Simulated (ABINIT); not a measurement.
# Excitons of BeS (F-43m): kernels and approximations, part 2 of 2

Wanted: excitons and ε₂ of BeS (F-43m).

ABINIT 10.8.3.22 (patched build); PBE and many-body steps on it, plane waves. Known limits of the many-body steps: not at the basis limit; coarse k mesh; bindings not settled in the k mesh.

So far. Step 12 (Empty states on the mesh, 8×8×8 mesh, 19 bands): On this mesh the gap is 3.162 eV.

The database entry behind the starting cell differs from later determinations by our own check (0.1 to 0.3 % short, probably kX units), so it need not match the best structure at ambient conditions.

## Step 13: Denser, shifted k mesh (8×8×8)

This step: Bethe-Salpeter equation on PBE with a scissors shift, plane waves, norm-conserving pseudopotentials.

run.abi

```
acell 3*1.0 Angstrom
rprim 
  0.000000000000 2.425000000000 2.425000000000
  2.425000000000 0.000000000000 2.425000000000
  2.425000000000 2.425000000000 -0.000000000000
ntypat 2
znucl 4 16
natom 2
typat 1 2
xred 
  0.000000000000 0.000000000000 0.000000000000
  0.250000000000 0.250000000000 0.250000000000
pp_dirpath "pseudos"
pseudos "Be.upf, S.upf"
ecut 38
ngkpt 8 8 8
nshiftk 1
shiftk 0.11 0.21 0.31
kptopt 3
chksymbreak 0
istwfk *1
occopt 1
irdwfk 1
optdriver 99
bs_calctype 1
mbpt_sciss 1.258 eV
bs_loband 3
nband 9
bs_exchange_term 1
bs_coulomb_term 21
bs_coupling 0
bs_algorithm 2
bs_freq_mesh 0 13 0.1 eV
zcut 0.15 eV
ecuteps 3
ecutwfn 19
inclvkb 2
mdf_epsinf 5.73
irdden 1
bs_haydock_niter 300
bs_haydock_tol -0.02 0
indata_prefix "in"
outdata_prefix "out"
tmpdata_prefix "tmp"
```

On the command line:

```console
> abinit run.abi > log
```

This step gave:

```
direct gap of the transition levels : 6.894 eV
transitions in the window           : 6144
Coulomb term of one mesh cell       : 0.2918 eV
```

Mean over the three Cartesian directions of q; broadening 0.15 eV; transition window only. Limits: finite bands, cutoff and mesh; exciton not shown settled in the k mesh. The ε₂ by photon energy; read off at these points:

```csv
photon energy (eV),BSE,no electron-hole interaction,"Kohn-Sham, no shift"
0.000,0,0,0
0.250,0.00542,0.00388,0.00633
0.500,0.0110,0.0078,0.0128
0.750,0.0166,0.0118,0.0194
1.000,0.0225,0.0159,0.0263
1.250,0.0288,0.0203,0.0337
1.500,0.0354,0.0248,0.0416
1.750,0.0427,0.0297,0.0504
2.000,0.0506,0.0349,0.06
2.250,0.0595,0.0406,0.0709
2.500,0.0694,0.0468,0.0834
2.750,0.0808,0.0537,0.0979
3.000,0.0940,0.0615,0.115
3.250,0.110,0.0703,0.136
3.500,0.128,0.0804,0.161
3.750,0.151,0.0922,0.193
4.000,0.178,0.106,0.234
4.250,0.214,0.122,0.290
4.500,0.260,0.142,0.367
4.750,0.322,0.167,0.483
5.000,0.407,0.198,0.671
5.250,0.535,0.239,1.04
5.500,0.732,0.293,2.01
5.750,1.09,0.370,5.23
6.000,1.78,0.483,9.10
6.250,3.79,0.671,12.1
6.500,12.2,1.02,15.2
6.700,23.0,1.67,17.3
6.750,22.8,2.01,17.9
6.900,21.8,3.54,19.5
7.000,20.3,5.14,19.3
7.250,19.5,8.92,12.8
7.500,16.2,11.9,12.5
7.750,13.2,15.1,12.5
8.000,8.64,17.8,10.8
8.200,6.80,19.7,11.0
8.250,6.89,19.0,10.9
8.500,8.53,12.8,10.1
8.750,7.11,12.5,8.56
9.000,6.51,12.6,7.10
9.250,6.40,10.9,5.41
9.500,5.99,10.9,4.19
9.750,5.35,10.1,3.40
10.000,4.59,8.58,2.86
10.250,3.51,7.16,2.54
10.500,2.98,5.43,2.47
10.750,2.57,4.23,2.52
11.000,2.31,3.43,2.56
11.250,2.19,2.87,2.28
11.500,2.19,2.55,1.94
11.750,2.21,2.46,1.79
12.000,2.30,2.52,1.55
12.250,2.06,2.55,1.47
12.500,1.83,2.28,1.31
12.750,1.70,1.96,1.13
13.000,1.59,1.81,0.930
```

## Step 14: First band above the last

run.abi, as its differences from that of step 13:

```diff
@@ -15,6 +15,6 @@
 ecut 38
-ngkpt 8 8 8
+ngkpt 4 4 4
 nshiftk 1
-shiftk 0.11 0.21 0.31
-kptopt 3
+shiftk 0 0 0
+kptopt 1
 chksymbreak 0
@@ -26,17 +26,14 @@
 mbpt_sciss 1.258 eV
-bs_loband 3
-nband 9
+bs_loband 8
+nband 7
 bs_exchange_term 1
-bs_coulomb_term 21
+bs_coulomb_term 11
 bs_coupling 0
-bs_algorithm 2
-bs_freq_mesh 0 13 0.1 eV
+bs_algorithm 1
+bs_freq_mesh 0 10 0.1 eV
 zcut 0.15 eV
-ecuteps 3
+ecuteps 4
 ecutwfn 19
 inclvkb 2
-mdf_epsinf 5.73
-irdden 1
-bs_haydock_niter 300
-bs_haydock_tol -0.02 0
+irdscr 1
 indata_prefix "in"
```

On the command line:

```console
> abinit run.abi > log
```

The run stopped with an error.

The program's words: Wrong number of transitions: my_hsize= 0

The fault put into this input: a window without a filled band.

## Step 15: The runs together

```csv
run,mesh,transitions,broadening (eV),direct gap (eV),lowest state (eV),binding (eV),mesh cell's term (eV),tallest peak (eV),height
excitons,4×4×4,768,0.15,6.923,6.268,0.654,0.584,6.30,43.9
triplet (no exchange term),4×4×4,768,0.15,6.923,6.130,0.792,0.584,-,-
beyond Tamm-Dancoff,4×4×4,768,0.15,6.923,6.270,0.653,0.584,6.30,42.8
RPA with local fields (no direct term),4×4×4,768,0.15,6.923,-,-,-,8.00,24.1
model screening,4×4×4,768,0.15,6.923,-,-,0.584,6.40,34.2
"denser, shifted k mesh (6×6×6)",6×6×6,2592,0.15,6.884,-,-,0.389,6.70,24.2
"denser, shifted k mesh (8×8×8)",8×8×8,6144,0.15,6.894,-,-,0.292,6.70,23.0
```

## Step 16: Outcome

- excitons: lowest state 6.268 eV (not settled in the k mesh)
- triplet (no exchange term): lowest state 6.130 eV (not settled in the k mesh)
- beyond Tamm-Dancoff: lowest state 6.270 eV (not settled in the k mesh)
- RPA with local fields (no direct term): tallest peak 8.0 eV
- model screening: tallest peak 6.4 eV
- denser, shifted k mesh (6×6×6): tallest peak 6.7 eV
- denser, shifted k mesh (8×8×8): tallest peak 6.7 eV

On the 4×4×4 mesh the lowest exciton lies at 6.268 eV, 0.654 eV below the direct gap; one cell of the mesh carries a screened Coulomb term of 0.58 eV, so this binding is not shown settled. The rigid shift leaves the direct gap −0.31 eV from the G0W0 value, so all exciton energies with it are off by about as much; bindings are little touched. Triplet (no exchange term), against «excitons (4×4×4)»: the lowest state moves by −0.138 eV (keys changed: bs_exchange_term and bs_freq_mesh). Triplets are dark. Beyond Tamm-Dancoff, against «excitons (4×4×4)»: the lowest state stays within 0.01 eV (keys changed: bs_coupling and bs_freq_mesh). RPA with local fields (no direct term), against «excitons (4×4×4)»: the tallest peak goes from 6.30 eV to 8.00 eV (keys changed: bs_coulomb_term, bs_algorithm, bs_haydock_niter and bs_haydock_tol). Model screening, against «excitons (4×4×4)»: the tallest peak goes from 6.30 eV to 6.40 eV (keys changed: bs_coulomb_term, bs_algorithm, irdscr, mdf_epsinf, irdden, bs_haydock_niter and bs_haydock_tol). Denser, shifted k mesh (6×6×6), against «model screening (4×4×4)»: the tallest peak goes from 6.40 eV to 6.70 eV (keys changed: ngkpt, shiftk, kptopt and ecuteps). Denser, shifted k mesh (8×8×8), against «denser, shifted k mesh (6×6×6)»: the tallest peak stays (keys changed: ngkpt). For «beyond Tamm-Dancoff» the program prints the energy to 0.01 eV alone, so further digits and smaller shifts mean nothing. A rigid shift treats all transitions alike. In the G0W0 table the openings from the upper filled bands to the empty bands at the same k run from +1.48 to +1.78 eV (median +1.78), where the shift is +1.26 eV, so peaks stand off by such differences. Lines within a few meV of each other can be one level split by numerical noise, or distinct levels. Screening is static and electronic alone, and only transitions inside the band window count. The 4×4×4 mesh is coarse for this cell, which bears on the long-range parts of exchange and screening.

[Paths, hosts, dates, memory and timing lines, banners, echoed tables and standing remarks are left out of the program output.]

[Logs are printed without paths, hosts, clocks, repeated set-up lines and the standing remarks that a program may print on its own settings, such as how far it seeks lower states.]

[Runs of the session that timed out or met a known fault of the program may be left out.]

[Hosts, paths, dates, database ids (printed as entryN), source tags and the programs' standing remarks are cut or masked in the printed files.]

[G0W0 gaps are taken among the corrected bands and points alone; a level outside them can change the order at an edge.]

[Where the unnamed code stands beside ABINIT at settings called matched, ABINIT's density can come from a denser mesh and the files from another edition; pairs whose starting gaps differed by over 0.03 eV were left out, so agreement reads better than it is.]
